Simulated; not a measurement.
Consider TaAgO3 (Pm-3m).

```
Ta Ag O
1.0
     0.00000   -3.99937    0.00000
     0.00000    0.00000    3.99937
    -3.99937    0.00000    0.00000
Ta Ag O
1 1 3
Direct
  0.00000 0.00000 0.00000
  0.50000 0.50000 0.50000
  0.00000 0.00000 0.50000
  0.00000 0.50000 0.00000
  0.50000 0.00000 0.00000
```

The cell and positions are those that the Materials Project relaxed with its own functionals (PBE, PBE+U or r2SCAN), kept fixed. The program's search for lower electronic states was switched off, so nothing shows that the state found is the lowest. Spin-orbit coupling is left out unless a run names it. PAW set soft_2, made with PBE.

A constrained-RPA run (non-magnetic LDA; Ag d + anion p, bands v14 to v1, 4×4×4 mesh, medium accuracy) builds 14 functions on bands 5.9 eV wide, with 28.0 electrons in the window. The bare on-site interaction is 18.8 eV and the bare J 0.72 eV.

Q: Estimate U, U′ and J.

On the Ag d shell, U = 6.23 eV (33 % of the bare value), U′ = 5.13 eV, J = 0.55 eV.

The parent state is non-magnetic and the interaction static (zero frequency); U depends on the window and the orbitals, so it belongs to this model alone. Spin-orbit coupling, which is strong for atoms this heavy, is left out. A window that holds the anion p bands defines a model with explicit ligands; its U belongs to that model and is not the U of DFT+U.

Run time: 3.2 min on 4 threads of Arm Neoverse V1, shared host (SCF and constrained RPA, LDA, TaAgO3, 5 atoms, k-mesh 6×6×6, cutoff 420 eV, screening k-mesh 4×4×4).

[Paths, hosts, dates, memory and timing lines, banners, echoed tables and standing remarks are left out of the program output.]

[Logs are printed without paths, hosts, clocks, repeated set-up lines and the standing remarks that a program may print on its own settings, such as how far it seeks lower states.]

[Runs of the session that timed out or met a known fault of the program may be left out.]

[Hosts, paths, dates, database ids (printed as entryN), source tags and the programs' standing remarks are cut or masked in the printed files.]
